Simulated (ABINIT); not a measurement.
An input for ABINIT 10.8.3 (TlBr (Pm-3m)):

```
acell 3*1.0 Angstrom
rprim 
  3.980000000000 0.000000000000 0.000000000000
  0.000000000000 3.980000000000 0.000000000000
  0.000000000000 0.000000000000 3.980000000000
ntypat 2
znucl 81 35
natom 2
typat 1 2
xred 
  0.000000000000 0.000000000000 0.000000000000
  0.500000000000 0.500000000000 0.500000000000
pp_dirpath "pseudos"
pseudos "Tl.upf, Br.upf"
ecut 34
iscf -2
irdden 1
kptopt 0
nkpt 50
kpt 
  0.00000000 0.00000000 0.00000000
  0.00000000 0.06250000 0.00000000
  0.00000000 0.12500000 0.00000000
  0.00000000 0.18750000 0.00000000
  0.00000000 0.25000000 0.00000000
  0.00000000 0.31250000 0.00000000
  0.00000000 0.37500000 0.00000000
  0.00000000 0.43750000 0.00000000
  0.00000000 0.50000000 0.00000000
  0.06250000 0.50000000 0.00000000
  0.12500000 0.50000000 0.00000000
  0.18750000 0.50000000 0.00000000
  0.25000000 0.50000000 0.00000000
  0.31250000 0.50000000 0.00000000
  0.37500000 0.50000000 0.00000000
  0.43750000 0.50000000 0.00000000
  0.50000000 0.50000000 0.00000000
  0.43750000 0.43750000 0.00000000
  0.37500000 0.37500000 0.00000000
  0.31250000 0.31250000 0.00000000
  0.25000000 0.25000000 0.00000000
  0.18750000 0.18750000 0.00000000
  0.12500000 0.12500000 0.00000000
  0.06250000 0.06250000 0.00000000
  0.00000000 0.00000000 0.00000000
  0.06250000 0.06250000 0.06250000
  0.12500000 0.12500000 0.12500000
  0.18750000 0.18750000 0.18750000
  0.25000000 0.25000000 0.25000000
  0.31250000 0.31250000 0.31250000
  0.37500000 0.37500000 0.37500000
  0.43750000 0.43750000 0.43750000
  0.50000000 0.50000000 0.50000000
  0.43750000 0.50000000 0.43750000
  0.37500000 0.50000000 0.37500000
  0.31250000 0.50000000 0.31250000
  0.25000000 0.50000000 0.25000000
  0.18750000 0.50000000 0.18750000
  0.12500000 0.50000000 0.12500000
  0.06250000 0.50000000 0.06250000
  0.00000000 0.50000000 0.00000000
  0.50000000 0.50000000 0.50000000
  0.50000000 0.50000000 0.43750000
  0.50000000 0.50000000 0.37500000
  0.50000000 0.50000000 0.31250000
  0.50000000 0.50000000 0.25000000
  0.50000000 0.50000000 0.18750000
  0.50000000 0.50000000 0.12500000
  0.50000000 0.50000000 0.06250000
  0.50000000 0.50000000 0.00000000
istwfk *1
nband 26
nbdbuf 2
tolwfr 1e-08
nstep 40
prtwf 0
prtvol 0
indata_prefix "in"
outdata_prefix "out"
tmpdata_prefix "tmp"
```

```sh
OMP_NUM_THREADS=1 mpirun -n 4 abinit run.abi > log
```

Estimate wall time and host memory on 4 MPI ranks of Intel Xeon Platinum 8375C at 2.90GHz (Ice Lake), shared host.

It took 26 s; on shared hardware allow 13 s to 51 s. Peak host memory was 0.36 GiB.

[Paths, hosts, dates, memory and timing lines, banners, echoed tables and standing remarks are left out of the program output.]

[Logs are printed without paths, hosts, clocks, repeated set-up lines and the standing remarks that a program may print on its own settings, such as how far it seeks lower states.]

[Runs of the session that timed out or met a known fault of the program may be left out.]

[Hosts, paths, dates, database ids (printed as entryN), source tags and the programs' standing remarks are cut or masked in the printed files.]

[G0W0 gaps are taken among the corrected bands and points alone; a level outside them can change the order at an edge.]

[Where the unnamed code stands beside ABINIT at settings called matched, ABINIT's density can come from a denser mesh and the files from another edition; pairs whose starting gaps differed by over 0.03 eV were left out, so agreement reads better than it is.]
